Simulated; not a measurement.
# vanadium_Li1 (0) in a 64-atom cell of Li3VO4 (Pmn2_1), part 2 of 2

How does the lattice of Li3VO4 (Pmn2_1) respond to vanadium_Li1 at charge 0, and which states lie at the filling edge? The model is a cell of 64 host atoms with 1 Li taken out and 1 V put in.

Plane-wave PAW DFT, PBEsol and r2SCAN; relaxation and single points of a defect supercell.

So far: Set-up; Relaxing the atoms, PBEsol.

## Step 3: Single point on the relaxed structure

Level of this step: plane-wave PAW DFT, PBEsol; single point of a neutral defect supercell on the structure relaxed with PBEsol.

Defect states can disperse in a cell of this size, so the energy is taken again at a 2×2×2 shifted mesh, on the relaxed structure. This run also reports how far each state near the gap is spread.

The sampling is now a 2×2×2 shifted mesh.

q0.point/input.yaml

```yaml
crystal:
  checkpoint: "../q0.relax.run"
  host: checkpoint
basis:
  ecutwfc: 420
  xc_grid: 2
hamiltonian:
  xc: pbesol
kpoints:
  mp_grid: { grid: [2, 2, 2], shift: [0.5, 0.5, 0.5] }
scf:
  occupations: { method: fermi_dirac, width: 0.01 }
  max_iter: 100
output:
  forces: true
  eigenvalues: true
  charged_corrections:
    epsilon: [3.25, 3.13, 3.33]
    static_epsilon: [6.65, 6.29, 7.7]
    defect_position: [0.421034, 0.628834, 0.539689]
  eigenstates: { localisation: true }
  populations: true
  band_densities: [{ bands: [v1, v1] }, { bands: [c1, c1] }]
  write_density: true
  write_potential: true
  volumetric_format: npy
checkpoint:
  read: "../q0.relax.run"
  write: "../q0.point.run"
  compress: false
  write_wavefunctions: false
  write_every: 100000
```

Run with:

```console
$ dft run input.yaml --threads 4 --pin off --max-ram 7536MiB --backend cpu --events-out ev --progress --plain --runs-dir out
```

Numbers of over 12 decimals in the logs are rounded to 6 here.

The program printed:

```text
[...]
crystal.checkpoint: the structure is that of <dir>, a `relax` run, at its step 11: its result, under pbesol at a charge of 0 e; 64 atoms read, 0 with a starting moment; crystal.structure_sha256 for this input is
[...]
Crystal: 64 atoms, lattice volume = 670.475 Å³
Basis set: ecut = 420 eV, 13091 PW (Γ), exchange–correlation on 144×144×144 points (8 copies of the dense FFT grid, shifted against one another)
Bands: 253, of which v1, the nominal top of the filled ones, is band 189 counted from 1 (188 counted from 0)
Symmetry: 1 space group operations
[...]
k-points: 4 of 8 (time reversal used)
[...]
Stability of the state it starts from, as read at its close in the unpolarized treatment: not read negative (Ritz values of 1 − χ₀K, real part plus size of imaginary part, from 1.0 to 1.2, by its mixing steps under no symmetry)
[...]
iter 1 solved again at ethr=9.26e-7 eV; its pass at ethr=3.10e-3 eV (dr2=3.50e-3 eV) is discarded
[...]
SCF iter  11: F=-48652.686148 eV  HF=-48652.686148 eV  |F-HF|=8.13e-9  |Δ(HF+E_count)|=   5.50e-8  Δρ=3.27e-6  dr2=9.12e-8  ethr=2.65e-11  ⟨swp⟩=5.0  Hψ=4703  notcnv=0
SCF 1 converged in 11 iterations: F = -48652.686148 eV  dr2 = 9.12e-8
[...]
SCF converged after 11 iterations
Free energy (F): -48652.686148 eV
[...]
Internal energy: -48652.685906 eV  (E = F + TS)
E sigma→0 (E₀):  -48652.686027 eV
Entropy (-TS):   -0.000242 eV (-0.004 meV/atom)
Fermi energy:    7.231162 eV
[...]
--- Forces (eV/Å), atoms counted from 1 ---
  atom   1  Li     0.00786805    -0.00349568     0.00152829
  atom   2  Li     0.00428176     0.00397261     0.00044001
  [... 7 atoms left out ...]
  atom  10  V      0.02208790    -0.00110259    -0.02558536
  [... 2 atoms left out ...]
  atom  13  Li    -0.00633848     0.00762026    -0.00901110
  [... 3 atoms left out ...]
  atom  17  Li    -0.00603360    -0.00334679    -0.00386821
  [... 8 atoms left out ...]
  atom  26  V     -0.00115850     0.01104342    -0.05253770
  atom  27  V     -0.00331655    -0.00501726    -0.07728797
  [... 10 atoms left out ...]
  atom  38  O      0.02340696    -0.01232369     0.03358939
  [... 2 atoms left out ...]
  atom  41  O     -0.00701727    -0.00212139    -0.02041941
  [... 2 atoms left out ...]
  atom  44  O      0.00933586    -0.01075214     0.03232423
  [... 7 atoms left out ...]
  atom  52  O      0.00425387    -0.00958828     0.00816242
  [... 1 atom left out ...]
  atom  54  O      0.00529386    -0.00210697    -0.00491344
  [... 10 atoms left out ...]
  max |Σ_I F_I| component: 2.26e-5 eV/Å
--- Band table (eV) ---
[...]
[... further k-points left out ...]
--- Löwdin populations: 64 sites ---
  site symbol       q [e]
     0     Li      2.2640
     1     Li      2.2626
  [... 7 atoms left out ...]
     9      V     11.9826
  [... 2 atoms left out ...]
    12     Li      2.2647
  [... 3 atoms left out ...]
    16     Li      2.2625
  [... 8 atoms left out ...]
    25      V     11.6761
    26      V     11.8231
  [... 10 atoms left out ...]
    37      O      6.7540
  [... 2 atoms left out ...]
    40      O      6.7737
  [... 2 atoms left out ...]
    43      O      6.8708
  [... 7 atoms left out ...]
    51      O      6.7582
  [... 1 atom left out ...]
    53      O      6.7407
  [... 10 atoms left out ...]
  spilling = 0.006044 (of n_electrons = 378.000000)
--- Band densities, each state counted as filled ---
  window                                       electrons  max residual (eV)  cut levels
  bands: [v1, v1]                               2.000000             3.2e-9           0
  bands: [c1, c1]                               2.000000             1.1e-5           0
```

The job ended after 46 s (4 threads of Arm Neoverse V2, shared host; peak memory 3.2 GiB; 3 min of CPU time).

The column dr2 measures how far the density is from self-consistency, as an energy; F and HF (Harris–Foulkes) agree once it is small.

Under PBEsol at a 2×2×2 shifted mesh the largest force component on this structure is 0.08 eV/Å.

From eigenstates.tsv, first k-point; energies on the run's zero. The participation number counts the atoms that a state is spread over, of 64; bands count from 0.

| spin | band | energy (eV) | occupation | participation | largest share on | share |
| --- | --- | --- | --- | --- | --- | --- |
| both | 183 | 3.270 | 2.00 | 27.2 | O46 | 0.07 |
| both | 184 | 3.291 | 2.00 | 25.7 | O60 | 0.08 |
| both | 185 | 3.315 | 2.00 | 20.8 | O57 | 0.11 |
| both | 186 | 3.361 | 2.00 | 15.5 | O34 | 0.14 |
| both | 187 | 6.606 | 2.00 | 3.7 | V10 | 0.41 |
| both | 188 | 7.163 | 2.00 | 4.9 | V10 | 0.41 |
| both | 189 | 7.301 | 0.00 | 5.9 | V30 | 0.29 |
| both | 190 | 7.366 | 0.00 | 6.6 | V30 | 0.25 |
| both | 191 | 7.478 | 0.00 | 2.9 | V26 | 0.57 |
| both | 192 | 7.564 | 0.00 | 7.2 | V31 | 0.30 |
| both | 193 | 7.574 | 0.00 | 5.7 | V28 | 0.35 |

Under PBEsol at the first k-point of a 2×2×2 shifted mesh, the highest filled state is spread over 5 of 64 atoms, and the lowest empty one, 0.14 eV above it, is spread over 6 of 64 atoms.

Löwdin populations of the atoms near the centre, and their excess over far atoms of the same element, which can also hold differences between inequivalent host sites (the log counts sites from 0):

| atom | distance from the centre (Å) | electrons | excess |
| --- | --- | --- | --- |
| V10 | 0.58 | 11.983 | 0.301 |
| O41 | 1.66 | 6.774 | -0.042 |
| O54 | 1.87 | 6.741 | -0.075 |
| O52 | 1.89 | 6.758 | -0.057 |
| O38 | 2.01 | 6.754 | -0.061 |
| O44 | 2.65 | 6.871 | 0.056 |
| V27 | 2.97 | 11.823 | 0.142 |
| Li17 | 3.00 | 2.262 | 0.000 |

Smooth density of the highest filled band in the bc plane at fractional x = 0.421, through the centre, with atoms of Li and V and O within 0.45 Å of it.

Ten steps, logarithmic in the rise over the least value, from '0' (-0.01 Å⁻³) to '9' (0.51 Å⁻³), each cell a mean:
```
111111111111111111111111111
111111111111111111111111111
111111111111111111111111111
111111111111111111111111111
111111111111111111111111111
111111111211111111122111111
111111122221111122222221111
111111124321111223332222111
111111124321111245542232111
111112222211111357741221111
111111111111111238840111211
111111111111112369962222221
121111111111112367764333221
332111111111112222554322212
332111111111111112333222112
221111111111111221122111111
111111111111111232111111111
111111111111111222111111111
111111111111111122111111111
111111111111111111111111111
111111111111111111111111111
111111111111111111111111111
111111111111111111111111111
111111111111111111111111111
```
Columns run along b (9.6 Å), rows up along c (9.6 Å). Atoms in or near the plane, at fractional coordinates: Li at (0.38, 0.29), Li at (0.88, 0.80), Li at (0.13, 0.04), V at (0.70, 0.54), O at (0.33, 0.09), O at (0.82, 0.59), O at (0.06, 0.82), O at (0.56, 0.33).

Smooth density of the lowest empty band in the bc plane at fractional x = 0.421, through the centre, with atoms of Li and V and O within 0.45 Å of it.

Ten steps, logarithmic in the rise over the least value, from '0' (0.00 Å⁻³) to '9' (0.16 Å⁻³), each cell a mean:
```
000000000000000000000000000
000000000000001000000000000
000000000000000000000000000
000000000000000000000000000
000000000000000000000000000
000000000000000000000000000
000000011000000000110012210
000000001000000001221145410
000000134210000001342277410
000000244310000120442144100
000000232100000245775233221
000000010000000148997312221
110000000000000389876300110
320000000000000267423200001
210000000000012323101000001
000000000000135751000000000
000000000000135641000000000
000000000000112210000000000
000000000000000000000000000
000000000000000000000000000
000000000100000000000000000
000000001100000000000000000
000000001100000000000000000
000000000000000000000000000
```
Columns run along b (9.6 Å), rows up along c (9.6 Å). Atoms in or near the plane, at fractional coordinates: Li at (0.38, 0.29), Li at (0.88, 0.80), Li at (0.13, 0.04), V at (0.70, 0.54), O at (0.33, 0.09), O at (0.82, 0.59), O at (0.06, 0.82), O at (0.56, 0.33).

Electrostatic potential energy in the bc plane at fractional x = 0.421, through the centre, with atoms of Li and V and O within 0.45 Å of it. With pseudopotentials it is smooth inside the atoms' cores, unlike the true potential.

Ten even steps from '0' (-27 eV) to '9' (10 eV), each cell a mean:
```
997679999988887887679999999
999999999999831588899999999
963489999999721699999998789
820079999999977999999974248
841499999998899999999951038
988999999986689999999963369
999999999976689999999988899
999999965788899999999966899
999999721699999998888400599
999999845899999974346100599
999988899999999830014424789
999866899999999710004888888
888766899999999730037898888
248888999999999865678999996
048999999988998314899999994
689999998634795003899999997
999999997202687327999999888
999999997314899889999998768
999999998778999999999998768
999999998789999999998568889
999889972028999999994038999
997447840007999999996369999
983015850038899998888999999
984127997788899987679999999
```
Columns run along b (9.6 Å; values clipped at the 3rd and 97th percentile), rows up along c (9.6 Å). Atoms in or near the plane, at fractional coordinates: Li at (0.38, 0.29), Li at (0.88, 0.80), Li at (0.13, 0.04), V at (0.70, 0.54), O at (0.33, 0.09), O at (0.82, 0.59), O at (0.06, 0.82), O at (0.56, 0.33).

## Step 4: Single point, r2SCAN

r2SCAN on the same structure is run to see how far the result rests on the functional, though not on the errors that semilocal functionals share; the sampling changes too, to one point at (¼, ¼, ¼), so differences hold both changes.

The sampling is now one point at (¼, ¼, ¼).

q0.r2scan/input.yaml

```yaml
crystal:
  checkpoint: "../q0.relax.run"
  host: checkpoint
basis:
  ecutwfc: 500
  xc_grid: 2
hamiltonian:
  xc: r2scan
kpoints:
  mp_grid: { grid: [1, 1, 1], shift: [0.25, 0.25, 0.25] }
scf:
  occupations: { method: fermi_dirac, width: 0.01 }
  max_iter: 100
output:
  forces: true
  eigenvalues: true
  charged_corrections:
    epsilon: [3.25, 3.13, 3.33]
    static_epsilon: [6.65, 6.29, 7.7]
    defect_position: [0.421034, 0.628834, 0.539689]
checkpoint:
  write: "../q0.r2scan.run"
  compress: false
  write_wavefunctions: false
  write_every: 100000
```

The program printed:

```text
[...]
Crystal: 64 atoms, lattice volume = 670.475 Å³
Basis set: ecut = 500 eV, 16989 PW (Γ), exchange–correlation on 144×144×144 points (8 copies of the dense FFT grid, shifted against one another)
Bands: 253, of which v1, the nominal top of the filled ones, is band 189 counted from 1 (188 counted from 0)
Symmetry: 1 space group operations
[...]
k-points: 1
[...]
SCF iter   1: F=—  HF=-49243.860227 eV  |F-HF|=—  |Δ(HF+E_count)|=         —  Δρ=3.66e-2  dr2=1.39e1  dr2_τ=3.00e0  ethr=1.77e-3  ⟨swp⟩=5.0  Hψ=856  notcnv=0  defer=45
[...]
SCF iter   4: F=—  HF=-49244.637409 eV  |F-HF|=—  |Δ(HF+E_count)|=   6.11e-1  Δρ=3.08e-2  dr2=1.10e1  dr2_τ=2.56e-1  ethr=7.78e-4  ⟨swp⟩=3.0  Hψ=651  notcnv=0  defer=25  recentre
[...]
Fermi energy:    7.279210 eV
[...]
--- Forces (eV/Å), atoms counted from 1 ---
  atom   1  Li     0.00239815    -0.00932119    -0.00257289
  atom   2  Li     0.00308878    -0.00610070    -0.01566010
  [... 7 atoms left out ...]
  atom  10  V      0.16791446     0.00602925     0.01466626
  [... 2 atoms left out ...]
  atom  13  Li    -0.00848127    -0.00084758    -0.00991979
  [... 3 atoms left out ...]
  atom  17  Li    -0.00757193     0.01324825    -0.00312762
  [... 8 atoms left out ...]
  atom  26  V     -0.01520629     0.02013882     0.04747772
  atom  27  V      0.12537456    -0.05033421    -0.06507571
  [... 10 atoms left out ...]
  atom  38  O      0.18646365    -0.13643209    -0.04802699
  [... 2 atoms left out ...]
  atom  41  O      0.02706542    -0.01847618    -0.24998292
  [... 2 atoms left out ...]
  atom  44  O     -0.13271170     0.07459343     0.27201462
  [... 7 atoms left out ...]
  atom  52  O     -0.02508192     0.23187002     0.01923461
  [... 1 atom left out ...]
  atom  54  O     -0.22072501    -0.15695251    -0.00119589
  [... 10 atoms left out ...]
  max |Σ_I F_I| component: 2.88e-3 eV/Å
--- Band table (eV) ---
[...]
[key lines of the parts left out:]
SCF converged after 18 iterations
Free energy (F): -49243.699046 eV
```

It took 28 s on 4 threads; peak memory 1.7 GiB; 1.7 min of CPU time.

Under r2SCAN at one point at (¼, ¼, ¼) the largest force component on this structure is 0.27 eV/Å, so it isn't at rest in these settings. Filled and empty levels lie 0.27 eV apart, against 0.14 eV under PBEsol at the same k-points.

## Step 5: Summary of results

```yaml
charge: 0
total_moment: none, the run has no spin polarisation
energy_over_the_lowest_state_of_this_charge_uncorrected: 0.22 eV
energy_gained_in_the_first_finished_relaxation_of_this_state_as_set_up: 2.83 eV, from the randomly displaced start
largest_displacement_from_the_ideal_sites_pbesol: 0.58 Å
neighbours_of_v10_pbesol: O 1.83, O 1.87, O 1.88, O 2.09, O 2.21, V 2.46 Å
move_of_v10_off_its_site: 0.58 Å
highest_filled_state_at_the_first_k_point: spread over 5 of 64 atoms
lowest_empty_state_at_the_first_k_point: 0.14 eV above it, spread over 6 of 64 atoms
```

**Reading.** At charge 0 the cell relaxes by 2.83 eV from its start (a figure that depends in part on that start) in its first finished relaxation; after the last one (PBEsol) atoms stand up to 0.58 Å from the ideal sites; at the first k-point the highest filled state is spread over 5 of 64 atoms and the lowest empty one lies 0.14 eV above it. Another run of this charge, with another spin or start, lies 0.22 eV lower under PBEsol at a 2×2×2 shifted mesh, so this is not the ground state. The energy fell by 2.833 eV from the randomly displaced start; against the sites as typed, V10 ends farthest off, by 0.58 Å, once the mean shift is taken out. Limits: PBEsol makes the gap too small and tends to spread out bound carriers.

[Logs are printed without paths, hosts, clocks, repeated set-up lines and the standing remarks that a program may print on its own settings, such as how far it seeks lower states.]

[Hosts, paths, dates, database ids (printed as entryN), source tags and the programs' standing remarks are cut or masked in the printed files.]

[A defect's name tells the site on which it was built; relaxed atoms can leave that site.]

[For some hosts the program warned that the k-mesh of the response run may be too coarse for force constants and the static dielectric constant; such warnings are not shown here.]
